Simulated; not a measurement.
# How many bands does the GW gap of CaSnO3 (R-3) need?

Aim: see how the G0W0 gap of CaSnO3 (R-3) on LDA moves with empty bands and screening cutoff, and what each rung costs.

Program: an electronic-structure code. Level of theory: G0W0 on LDA, plane waves, PAW. Results are calculated unless marked as measured.

Most raw output is cut from this account.

### Step 1. Set-up

It takes space group R-3 (No. 148, trigonal). Conventional cell: a = 5.487 Å, b = 5.487 Å, c = 15.287 Å, α = 90.00°, β = 90.00°, γ = 120.00°. Nearest to Ca lie 6 O at 2.29 to 2.57 Å. Sn has 6 O at 2.01 to 2.06 Å nearest. Nearest to O lie 2 Sn at 2.01 to 2.06 Å and 2 Ca at 2.29 to 2.57 Å. Farther neighbours and most contacts between anions are not listed.

The cell and positions come from the Crystallography Open Database and are kept as given unless a step says otherwise. The default PAW set here is soft_2. Its files were made with PBE.

### Step 2. 140 empty bands, screening to 60 eV

G0W0 replaces the xc potential by the self-energy, built once from these orbitals. Only a window of levels is corrected, while the sums run over the empty bands that the input names.

Input file input.yaml:

```yaml
crystal:
  lattice:
    - [2.7435189152, 1.5839713842, 5.0955018022]
    - [-2.7435189152, 1.5839713842, 5.0955018022]
    - [0.0, -3.1679427685, 5.0955018022]
  atoms:
    - { symbol: Ca, position: [0.633, 0.633, 0.633] }
    - { symbol: Ca, position: [0.367, 0.367, 0.367] }
    - { symbol: Sn, position: [0.8447, 0.8447, 0.8447] }
    - { symbol: Sn, position: [0.1553, 0.1553, 0.1553] }
    - { symbol: O, position: [0.8, 0.04, 0.447] }
    - { symbol: O, position: [0.04, 0.447, 0.8] }
    - { symbol: O, position: [0.447, 0.8, 0.04] }
    - { symbol: O, position: [0.2, 0.96, 0.553] }
    - { symbol: O, position: [0.96, 0.553, 0.2] }
    - { symbol: O, position: [0.553, 0.2, 0.96] }
kpoints:
  mp_grid: { grid: [4, 4, 4] }
hamiltonian:
  xc: lda
scf:
  occupations: { method: fixed }
gw:
  n_empty_bands: 140
  ecut_chi: 60
  qp_bands: [v3, c3]
  qp_kpoints: band_edges
  screening: { model: contour_deformation }
```

Run with:

```
$ dft run input.yaml --threads 3 --pin off --max-ram 64512MiB --backend cuda --events-out ev --progress --plain --runs-dir out --devices 1 --max-vram 24GiB  # rebuilt from the run's record
```

The job ended after 16 s (1 × NVIDIA H100 80GB HBM3 (shared by 3 runs) with 3 threads of AMD EPYC 7R13 (Zen 3), shared host; peak memory 1.3 GiB).

Numbers from this step:

```
bands summed                                 : 182
RPA ε∞ on this mesh (eigenvalues)            : 3.456, 3.855, 3.855
plane waves in the screening matrix          : 145
q-points in the mesh                         : 64
G0W0 gap on the mesh                         : 4.957 eV
k of the valence top                         : 0, 0.25, 0.25
k of the conduction bottom                   : 0, 0, 0
starting gap on the mesh                     : 3.268 eV
Z at the valence top                         : 0.7686
Z at the conduction bottom                   : 0.8354
least direct G0W0 gap on the computed points : 5.270 eV
```

The gap on the mesh goes from 3.27 eV to 4.96 eV, a correction of +1.69 eV. Between the two edge states, bare exchange in place of the xc potential would open the gap by 9.77 eV, and correlation takes back 8.09 eV.

### Step 3. 396 empty bands, screening to 120 eV

Bands and screening cutoff are moved together, since each hides the error of the other.

input.yaml, as its differences from that of step 2:

```diff
@@ -23,4 +23,4 @@
 gw:
-  n_empty_bands: 140
-  ecut_chi: 60
+  n_empty_bands: 396
+  ecut_chi: 120
   qp_bands: [v3, c3]
```

Run time: 23 s. Hardware: 1 × NVIDIA H100 80GB HBM3 (shared by 3 runs) with 3 threads; peak memory 1.8 GiB; 44 s of CPU time.

Numbers from this step:

- bands summed: 438
- RPA ε∞ on this mesh (eigenvalues): 3.413, 3.801, 3.801
- plane waves in the screening matrix: 399
- q-points in the mesh: 64
- G0W0 gap on the mesh: 5.091 eV
- k of the valence top: 0, 0.25, 0.25
- k of the conduction bottom: 0, 0, 0
- starting gap on the mesh: 3.268 eV
- Z at the valence top: 0.7620
- Z at the conduction bottom: 0.8294
- least direct G0W0 gap on the computed points: 5.409 eV

Against the run with 4×4×4 mesh, 140 empty bands, screening to 60 eV, the gap moves by +0.13 eV.

### Step 4. 853 empty bands, screening to 200 eV

input.yaml, as its differences from that of step 3:

```diff
@@ -23,4 +23,4 @@
 gw:
-  n_empty_bands: 396
-  ecut_chi: 120
+  n_empty_bands: 853
+  ecut_chi: 200.0
   qp_bands: [v3, c3]
```

Elapsed: 86 s, on 1 × NVIDIA H100 80GB HBM3 (shared by 3 runs) with 3 threads; peak memory 3.5 GiB; 2.8 min of CPU time.

This step gave:

```yaml
bands_summed: 895
rpa_eps_infinity_on_this_mesh_eigenvalues: 3.399, 3.782, 3.782
plane_waves_in_the_screening_matrix: 851
g0w0_gap_on_the_mesh: 5.184 eV
k_of_the_valence_top: 0, 0.25, 0.25
k_of_the_conduction_bottom: 0, 0, 0
starting_gap_on_the_mesh: 3.268 eV
least_direct_g0w0_gap_on_the_computed_points: 5.495 eV
```

Against the run with 4×4×4 mesh, 396 empty bands, screening to 120 eV, the gap moves by +0.09 eV.

### Step 5. Changing the k mesh: 2×2×2 mesh, 396 empty bands, screening to 120 eV

Only the mesh changes. It samples the long-range screening, which converges on its own terms. Bands and cutoff differ from the step before, so it is read against an earlier run that matches them.

input.yaml, as its differences from that of step 4:

```diff
@@ -17,3 +17,3 @@
 kpoints:
-  mp_grid: { grid: [4, 4, 4] }
+  mp_grid: { grid: [2, 2, 2] }
 hamiltonian:
@@ -23,4 +23,4 @@
 gw:
-  n_empty_bands: 853
-  ecut_chi: 200.0
+  n_empty_bands: 396
+  ecut_chi: 120
   qp_bands: [v3, c3]
```

Wall time 5.2 s (1 × NVIDIA H100 80GB HBM3 (shared by 3 runs) with 3 threads); peak memory 1.3 GiB.

This step gave:

```yaml
bands_summed: 438
rpa_eps_infinity_on_this_mesh_eigenvalues: 3.553, 3.967, 3.967
plane_waves_in_the_screening_matrix: 399
g0w0_gap_on_the_mesh: 5.291 eV
k_of_the_valence_top: -0.5, -0.5, -0.5
k_of_the_conduction_bottom: 0, 0, 0
starting_gap_on_the_mesh: 3.448 eV
least_direct_g0w0_gap_on_the_computed_points: 5.416 eV
```

Against the run with 4×4×4 mesh, 396 empty bands, screening to 120 eV, the gap moves by +0.20 eV, while the start moved by +0.18 eV. A band edge is found at another k point on this mesh.

### Step 6. Changing the frequency model: 4×4×4 mesh, 853 empty bands, screening to 200 eV, plasmon pole

A plasmon pole stands in for the full frequency dependence of the screening; this run shows what that costs in accuracy. Bands and cutoff differ from the step before, so it is read against an earlier run that matches them.

input.yaml, as its differences from that of step 5:

```diff
@@ -17,3 +17,3 @@
 kpoints:
-  mp_grid: { grid: [2, 2, 2] }
+  mp_grid: { grid: [4, 4, 4] }
 hamiltonian:
@@ -23,6 +23,6 @@
 gw:
-  n_empty_bands: 396
-  ecut_chi: 120
+  n_empty_bands: 853
+  ecut_chi: 200.0
   qp_bands: [v3, c3]
   qp_kpoints: band_edges
-  screening: { model: contour_deformation }
+  screening: { model: godby_needs }
```

Run time: 4.5 min. Hardware: 1 × NVIDIA H100 80GB HBM3 (shared by 3 runs) with 3 threads; peak memory 7.7 GiB.

This step gave:

```yaml
bands_summed: 895
plasmon_pole_fit_frequency: 29.53 eV
rpa_eps_infinity_on_this_mesh_eigenvalues: 3.399, 3.782, 3.782
plane_waves_in_the_screening_matrix: 851
g0w0_gap_on_the_mesh: 5.176 eV
k_of_the_valence_top: 0, 0.25, 0.25
k_of_the_conduction_bottom: 0, 0, 0
starting_gap_on_the_mesh: 3.268 eV
least_direct_g0w0_gap_on_the_computed_points: 5.497 eV
```

Against the run with 4×4×4 mesh, 853 empty bands, screening to 200 eV, the gap moves by −0.008 eV.

### Step 7. Changing the files and raising the bands: 4×4×4 mesh, 1264 empty bands, screening to 260 eV, hard PAW files

Other atomic data (hard PAW) test the pseudisation: the cutoff goes from 420 to 930 eV and the valence electrons from 84 to 100, which opens shells that were frozen. Bands and screening cutoff change too, so the step is no clean test of the files.

input.yaml, as its differences from that of step 6:

```diff
@@ -20,2 +20,3 @@
   xc: lda
+  pseudopotentials: { kind: paw, source: dft }
 scf:
@@ -23,6 +24,6 @@
 gw:
-  n_empty_bands: 853
-  ecut_chi: 200.0
+  n_empty_bands: 1264
+  ecut_chi: 260.0
   qp_bands: [v3, c3]
   qp_kpoints: band_edges
-  screening: { model: godby_needs }
+  screening: { model: contour_deformation }
```

It took 4.1 min on 1 × NVIDIA H100 80GB HBM3 (shared by 3 runs) with 3 threads; peak memory 8.1 GiB.

Numbers from this step:

- bands summed: 1314
- RPA ε∞ on this mesh (eigenvalues): 3.394, 3.776, 3.776
- plane waves in the screening matrix: 1255
- G0W0 gap on the mesh: 5.287 eV
- k of the valence top: 0, 0.25, 0.25
- k of the conduction bottom: 0, 0, 0
- starting gap on the mesh: 3.271 eV
- least direct G0W0 gap on the computed points: 5.587 eV

Against the run with 4×4×4 mesh, 853 empty bands, screening to 200 eV, the gap moves by +0.10 eV.

### Step 8. Convergence and cost

Times are wall times on 1 × NVIDIA H100 80GB HBM3 (shared by 3 runs) with 3 threads of AMD EPYC 7R13 (Zen 3), shared host, good to a factor of about two.

```
 mesh        files            frequency  bands summed  cutoff (eV)  start (eV)  G0W0 (eV)     time  host memory (GiB)
4×4×4  default PAW  contour deformation           182           60       3.268      4.957     16 s                1.3
4×4×4  default PAW  contour deformation           438          120       3.268      5.091     23 s                1.8
4×4×4  default PAW  contour deformation           895          200       3.268      5.184     86 s                3.5
2×2×2  default PAW  contour deformation           438          120       3.448      5.291    5.2 s                1.3
4×4×4  default PAW         plasmon pole           895          200       3.268      5.176  4.5 min                7.7
4×4×4     hard PAW  contour deformation          1314          260       3.271      5.287  4.1 min                8.1
```

The parts of the quasiparticle energy at the two band edges (eV; QP = start + Σx + Σc − Vxc):

```
      run               edge  start      Σx     Σc     Vxc     Z     QP
182 bands        valence top   7.34  -26.34   4.80  -21.14  0.77   6.94
182 bands  conduction bottom  10.62  -11.43  -3.29  -16.00  0.84  11.90
438 bands        valence top   7.34  -26.34   4.49  -21.14  0.76   6.63
438 bands  conduction bottom  10.62  -11.43  -3.47  -16.00  0.83  11.72
895 bands        valence top   7.34  -26.34   4.24  -21.14  0.76   6.38
895 bands  conduction bottom  10.62  -11.43  -3.63  -16.00  0.83  11.56
```

### Step 9. Outcome

* 182 bands, 60 eV: 4.957 eV
* 438 bands, 120 eV: 5.091 eV
* 895 bands, 200 eV: 5.184 eV
* estimated limit in bands and cutoff: 5.27 eV
* mesh and start: 4×4×4, LDA

A line in one over the bands through the two highest rungs gives 5.27 eV, +0.09 eV from the top rung; the pair below gives 5.19 eV, so the estimate is still climbing. The rungs stand 0.32 eV (182 bands), 0.18 eV (438 bands) and 0.09 eV (895 bands) from it. From 182 to 895 bands the gap moves by +0.23 eV while the time grows 5.5-fold. Σc changes by −0.57 eV at the valence top and −0.34 eV at the conduction bottom, so the levels themselves move more than the gap between them. On the 2×2×2 mesh in place of 4×4×4 the gap differs by +0.20 eV, of which +0.18 eV is already in the start. The plasmon-pole model gives −0.01 eV against contour deformation, 0 % of the correction, and saved no time in this program. With hard PAW files and 1314 bands the gap is 5.29 eV; the line for the default PAW files gives 5.21 eV at that count, a difference of +0.07 eV that holds the line's own error too. The cheapest rung within 0.1 eV of this estimate is that with 895 bands (86 s). The many-body steps are scalar-relativistic: spin-orbit coupling is not in them.

[Paths, hosts, dates, memory and timing lines, banners, echoed tables and standing remarks are left out of the program output.]

[Logs are printed without paths, hosts, clocks, repeated set-up lines and the standing remarks that a program may print on its own settings, such as how far it seeks lower states.]

[Runs of the session that timed out or met a known fault of the program may be left out.]

[Cells called generated may have been cut or substituted from an entry of the Crystallography Open Database or the Materials Project.]

[Hosts, paths, dates, database ids (printed as entryN), source tags and the programs' standing remarks are cut or masked in the printed files.]
